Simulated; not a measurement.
# H2PtO2 (model structure): what the settings do to the optical spectrum

Aim: to see which settings the spectrum of H2PtO2 (model structure) depends on, and what each costs. The cell was made here by substitution or stacking, whether or not such a phase is known.

Main program and level: unnamed code; DFT, PBE, plane-wave PAW, default files, scalar-relativistic, independent-particle optical response without local fields.

## Step 1: Starting point

The cell holds 5 atoms: 1 Pt, 2 O and 2 H. Its edges and angles: a = 3.233 Å, b = 3.233 Å, c = 32.443 Å, α = 90.0°, β = 90.0°, γ = 120.0°. All Ni replaced by Pt in a single layer of NiH2O2. Vacuum lies along c. The height across the vacuum is the one that the program set for its solve, not the one typed.

## Step 2: Relaxation

Spectra hang on bond lengths, so the cell is first brought to its minimum.

This step: DFT, PBE, plane-wave PAW, default files, scalar-relativistic, relaxation.

input.yaml

```yaml
crystal:
  lattice:
    - [3.23299321, 0.0, 0.0]
    - [-1.6164966, 2.79985425, 0.0]
    - [0.0, 0.0, 20.1794844]
  atoms:
    - { symbol: Pt, position: [0.33333333, 0.66666667, 0.5] }
    - { symbol: O, position: [0.0, 0.0, 0.55081156] }
    - { symbol: O, position: [0.66666667, 0.33333333, 0.44918844] }
    - { symbol: H, position: [0.0, 0.0, 0.60707482] }
    - { symbol: H, position: [0.66666667, 0.33333333, 0.39292518] }
  periodic: [true, true, false]
kpoints:
  mp_grid: { grid: [9, 9, 1] }
scf:
  occupations: { method: fermi_dirac, width: 0.05 }
hamiltonian:
  xc: pbe
  pseudopotentials: { kind: paw }
output:
  forces: true
  stress: true
relax:
  f_tol: 0.02
  max_steps: 50
  cell: {}
```

Run with:

```
> dft run input.yaml --threads 4 --pin off --max-ram 8192MiB --backend cpu --events-out ev --progress --plain --runs-dir out
```

Numbers of over 12 decimals in the logs are rounded to 6 here.

Output:

```text
[...]
cell:  # Å, volume = 378.2891 Å³
    - [3.669332, -3.276359973234275e-9, 0]
    - [-1.834666, 3.177735, 0]
    - [0, 0, 32.442859]
  atoms:
    - { symbol: Pt, position: [0.333333, 0.666667, 0.311000] }
    - { symbol: O, position: [-1.998401430378322e-17, 6.595681496301546e-18, 0.334810] }
    - { symbol: O, position: [0.666667, 0.333333, 0.287191] }
    - { symbol: H, position: [-1.998401430191342e-17, 8.409202195551305e-18, 0.364922] }
    - { symbol: H, position: [0.666667, 0.333333, 0.257079] }
[key lines of the parts left out:]
SCF converged after 7 iterations
Free energy (F): -13686.149968 eV
Fermi energy:    -2.290768 eV
P = ½ c Tr σ = 0.0430 N/m
```

Elapsed: 11 s, on 4 threads of Intel Xeon 6975P-C (Granite Rapids), shared host; peak memory 0.75 GiB; 38 s of CPU time.

With the open boundary the program solves in a cell lengthened to 32.4 Å along the normal; volumes below are of that cell.

The steps of the relaxation:

| step | energy less that of the first step (eV) | largest force component (eV/Å) | volume (Å³) |
| --- | --- | --- | --- |
| 1 | 0.0000 | 3.7250 | 293.67 |
| 2 | -0.8497 | 2.3442 | 322.98 |
| 3 | -0.5919 | 6.6122 | 334.07 |
| 4 | -1.1492 | 1.1978 | 336.90 |
| 5 | -1.2641 | 0.7937 | 352.81 |
| 6 | -1.2928 | 0.2453 | 365.83 |
| 7 | -1.2976 | 0.0121 | 362.20 |
| 8 | -1.2973 | 0.0014 | 362.80 |
| 9* | -1.4527 | 0.0177 | 362.80 |
| 10 | -1.4744 | 0.0817 | 374.37 |
| 11 | -1.4727 | 0.1256 | 378.92 |
| 12 | -1.4736 | 0.0056 | 378.29 |
| 13* | -1.4849 | 0.0076 | 378.29 |

Relaxation steps marked * repeat the geometry before them on a plane-wave basis chosen anew for their cell, so energy and pressure can jump there. Relaxation step 3 was tried and not accepted.

Forces are held to the 12 operations that the run works with; a distortion that breaks them can't arise in this run.

| cell as run | before | after | change |
| --- | --- | --- | --- |
| a (Å) | 3.233 | 3.669 | +13.5 % |
| b (Å) | 3.233 | 3.669 | +13.5 % |

The atoms that moved most (Å, along periodic axes as changes of fractional coordinates times the final cell, across vacuum about the mean position):

| atom | dx | dy | dz | length |
| --- | --- | --- | --- | --- |
| H4 | 0.000 | 0.000 | -0.411 | 0.411 |
| H5 | 0.000 | 0.000 | 0.411 | 0.411 |
| O3 | 0.000 | 0.000 | 0.253 | 0.253 |
| O2 | 0.000 | 0.000 | -0.253 | 0.253 |

The relaxation ends with a largest force component of 0.0076 eV/Å.

## Step 3: Spectrum

With the density converged, the vertical transitions are summed over the zone.

This step: DFT, PBE, plane-wave PAW, default files, scalar-relativistic, independent-particle optical response without local fields.

input.yaml

```yaml
crystal:
  lattice:
    - [3.6693323065, -3.3e-09, 0.0]
    - [-1.8346661504, 3.177734994, 0.0]
    - [0.0, 0.0, 18.5]
  atoms:
    - { symbol: Pt, position: [0.3333333333, 0.6666666667, 0.5] }
    - { symbol: O, position: [0.0, 0.0, 0.5417539157] }
    - { symbol: O, position: [0.6666666667, 0.3333333333, 0.4582460843] }
    - { symbol: H, position: [0.0, 0.0, 0.5945611181] }
    - { symbol: H, position: [0.6666666667, 0.3333333333, 0.4054388819] }
kpoints:
  mp_grid: { grid: [11, 11, 1] }
scf:
  occupations: { method: fermi_dirac, width: 0.05 }
hamiltonian:
  xc: pbe
  pseudopotentials: { kind: paw }
output:
  optics:
    e_range: [0, 12]
    de: 0.05
    sigma: 0.15
    drude_damping: 0.03
    nscf_kmesh: { grid: [15, 15, 1] }
    bands: { spectra_wanted_up_to: 12 }
```

Output:

```text
[...]
Crystal: 5 atoms, lattice volume = 215.713 Å³
Basis set: ecut = 420 eV, 4189 PW (Γ)
Bands: 21, of which v1, the nominal top of the filled ones, is band 16 counted from 1 (15 counted from 0)
[...]
k-points: 16 of 121
[...]
SCF 1 converged in 9 iterations: F = -13686.148643 eV  dr2 = 9.60e-13
[...]
SCF converged after 9 iterations
Free energy (F): -13686.148643 eV
[...]
Fermi energy:    0.361491 eV
[...]
(head of the table of spectra)
# intraband_term = drude
# n_periodic_directions = 2
# eps1_interband_at_0(xx yy zz xy xz yz) = 6.731380 6.731380 1.935959 0.000000 0.000000 -0.000000
# eps1_interband_at_0_completed(xx yy zz) = 6.798164 6.798164 1.997626
# k_sum = mesh_cells
# eps2_relative_error = 0.0009
# drude_weight_relative_error = 0.0028
# eps1_interband_at_0_relative_error = 0.0037
# f_sum_interband_n_eff(xx yy zz) = 13.804001 13.804001 15.641098
# f_sum_interband_n_eff_momentum_only(xx yy zz) = 11.372600 11.372600 13.015591
# fermi_ev = 0.353877
# fermi_mp_grid = 15 15 1
# fermi_mp_shift = 0 0 0
# occupation_method = fermi_dirac
# smearing_width_ev = 5e-2
# drude_damping_ev = 3e-2
# drude_plasma_energy_squared_ev2(xx yy zz xy xz yz) = 3.925893 3.925893 0.000000 -0.000000 0.000000 0.000000
# drude_plasma_energy_ev(xx yy zz) = 1.981387 1.981387 0.000000
# f_sum_intraband_n_eff(xx yy zz) = 0.614187 0.614187 0.000000
# f_sum_n_eff(xx yy zz) = 14.418188 14.418188 15.641098 of n_electrons = 32.000000
```

Wall time 13 s (4 threads); peak memory 1.6 GiB; 48 s of CPU time.

Read-outs, printed or worked out from the files:

```
strongest absorbance peak                           : 5.289 eV
peak absorbance                                     : 9.325 %
bands summed                                        : 61
spectra valid up to                                 : 18.87 eV
program's estimate of the k-sum error in Im epsilon : 0.09 %
electrons in the f-sum                              : 14.42
```

The absorbance of the free sheet, E ∥ x or y has structure finer than the step of the table below, so its rows give means over 0.5 eV, whole bins alone (the curve runs from 0.3 to 12 eV). Peaks (eV: height): 0.70: 7.41, 2.70: 4.18, 5.30: 9.31, 8.15: 4.25, 9.05: 4.44, 10.35: 5.25.

Absorbance of the free sheet, E ∥ x or y against photon energy; means over each step:

| photon energy (eV) | absorbance of the free sheet, E ∥ x or y (%) |
| --- | --- |
| 1.0 | 2.76 |
| 1.5 | 0.280 |
| 2.0 | 0.580 |
| 2.5 | 3.03 |
| 3.0 | 2.21 |
| 3.5 | 0.854 |
| 4.0 | 0.710 |
| 4.5 | 2.36 |
| 5.0 | 5.97 |
| 5.5 | 7.24 |
| 6.0 | 4.82 |
| 6.5 | 3.26 |
| 7.0 | 3.80 |
| 7.5 | 3.63 |
| 8.0 | 3.85 |
| 8.5 | 3.00 |
| 9.0 | 3.83 |
| 9.5 | 3.43 |
| 10.0 | 3.83 |
| 10.5 | 4.85 |
| 11.0 | 4.64 |
| 11.5 | 4.40 |

## Step 4: Open boundary along the normal

A sheet's results per area should not hang on the cell's height; this step tests that.

Changes to input.yaml since step 3:

```diff
@@ -11,2 +11,3 @@
     - { symbol: H, position: [0.6666666667, 0.3333333333, 0.4054388819] }
+  periodic: [true, true, false]
 kpoints:
```

Output:

```text
[...]
Crystal: 5 atoms, lattice volume = 359.104 Å³
Basis set: ecut = 420 eV, 6979 PW (Γ)
Bands: 21, of which v1, the nominal top of the filled ones, is band 16 counted from 1 (15 counted from 0)
[...]
k-points: 16 of 121
[...]
SCF 1 converged in 9 iterations: F = -13686.148598 eV  dr2 = 6.67e-12
[...]
SCF converged after 9 iterations
Free energy (F): -13686.148598 eV
[...]
Fermi energy:    -2.264182 eV
[...]
(head of the table of spectra)
# intraband_term = drude
# n_periodic_directions = 2
[...]
# eps1_interband_at_0_completed(xx yy zz) = 4.483219 4.483219 1.599159
# k_sum = mesh_cells
# eps2_relative_error = 0.0008
# drude_weight_relative_error = 0.0025
# eps1_interband_at_0_relative_error = 0.0037
# f_sum_interband_n_eff(xx yy zz) = 13.660341 13.660341 15.518739
# f_sum_interband_n_eff_momentum_only(xx yy zz) = 11.261075 11.261075 12.937099
# fermi_ev = -2.271808
# fermi_mp_grid = 15 15 1
# fermi_mp_shift = 0 0 0
# occupation_method = fermi_dirac
# smearing_width_ev = 5e-2
# drude_damping_ev = 3e-2
[...]
# drude_plasma_energy_ev(xx yy zz) = 1.535627 1.535627 0.000000
# f_sum_intraband_n_eff(xx yy zz) = 0.614154 0.614154 0.000000
# f_sum_n_eff(xx yy zz) = 14.274495 14.274495 15.518739 of n_electrons = 32.000000
```

It took 26 s on 4 threads; peak memory 1.7 GiB; 97 s of CPU time.

Read-outs, printed or worked out from the files:

```
peak absorbance                                     : 9.401 %
bands summed                                        : 81
spectra valid up to                                 : 18.96 eV
program's estimate of the k-sum error in Im epsilon : 0.08 %
electrons in the f-sum                              : 14.27
```

The runs together. Absorbance of the free sheet against photon energy; read off at these points:

| photon energy (eV) | base run (%) | open boundary along the normal (%) |
| --- | --- | --- |
| 0.500 | 3.38 | 3.38 |
| 0.700 | 7.41 | 7.41 |
| 0.750 | 6.73 | 6.73 |
| 1.000 | 2.21 | 2.21 |
| 1.250 | 0.724 | 0.723 |
| 1.500 | 0.203 | 0.203 |
| 1.750 | 0.138 | 0.139 |
| 2.000 | 0.464 | 0.464 |
| 2.250 | 1.44 | 1.44 |
| 2.500 | 3.09 | 3.09 |
| 2.750 | 3.99 | 3.98 |
| 3.000 | 2.02 | 2.02 |
| 3.250 | 1.13 | 1.13 |
| 3.500 | 0.803 | 0.806 |
| 3.750 | 0.706 | 0.711 |
| 4.000 | 0.699 | 0.703 |
| 4.250 | 0.775 | 0.767 |
| 4.500 | 2.06 | 2.04 |
| 4.750 | 4.91 | 4.89 |
| 5.000 | 4.97 | 5.03 |
| 5.250 | 9.14 | 9.22 |
| 5.300 | 9.31 | 9.39 |
| 5.500 | 6.63 | 6.64 |
| 5.750 | 6.13 | 6.02 |
| 6.000 | 4.94 | 4.79 |
| 6.250 | 3.21 | 3.03 |
| 6.500 | 3.14 | 3.29 |
| 6.750 | 3.58 | 3.80 |
| 7.000 | 3.71 | 4.21 |
| 7.250 | 4.17 | 4.24 |
| 7.500 | 3.48 | 3.02 |
| 7.750 | 3.39 | 3.03 |
| 8.000 | 3.92 | 3.55 |
| 8.150 | 4.25 | 3.79 |
| 8.250 | 3.96 | 3.75 |
| 8.500 | 2.82 | 3.69 |
| 8.750 | 2.77 | 3.63 |
| 9.000 | 4.34 | 3.10 |
| 9.050 | 4.44 | 3.09 |
| 9.250 | 3.61 | 3.75 |
| 9.500 | 3.47 | 4.11 |
| 9.750 | 3.20 | 3.42 |
| 10.000 | 3.65 | 3.72 |
| 10.250 | 5.10 | 4.01 |
| 10.350 | 5.25 | 3.99 |
| 10.500 | 4.82 | 4.12 |
| 10.750 | 4.56 | 4.83 |
| 11.000 | 4.61 | 5.98 |
| 11.250 | 4.67 | 4.36 |
| 11.500 | 4.72 | 3.86 |
| 11.750 | 3.37 | 3.82 |
| 12.000 | 3.22 | 3.98 |

The strongest peak stays at 5.29 eV, at 2.0 times the base run's time.

## Step 5: Results

| Quantity | Value |
| --- | --- |
| strongest absorbance peak | 5.29 eV |
| peak absorbance | 9.32 % |

**Reading.** In the base run the highest peak of the absorbance, the carriers’ rise at the lowest energies apart, is 9.3 % of normally incident light, at 5.29 eV (E ∥ x, up to 12 eV). The carriers' damping of 0.03 eV is typed, not computed; it shapes the response at the lowest energies. The run has no spin polarisation; magnetic order or correlation, untested here, could change the spectrum. Spin-orbit coupling is left out although heavy atoms are present. In the base run the cell is 18.5 Å high, and the in-plane polarisability is (ε − 1) times that height over 4π; a run in another cell uses its own height. The Fermi-Dirac width of 0.05 eV acts as an electron temperature of 580 K in the carriers' term.

[Logs are printed without paths, hosts, clocks, repeated set-up lines and the standing remarks that a program may print on its own settings, such as how far it seeks lower states.]

[Hosts, paths, dates, database ids (printed as entryN), source tags and the programs' standing remarks are cut or masked in the printed files.]
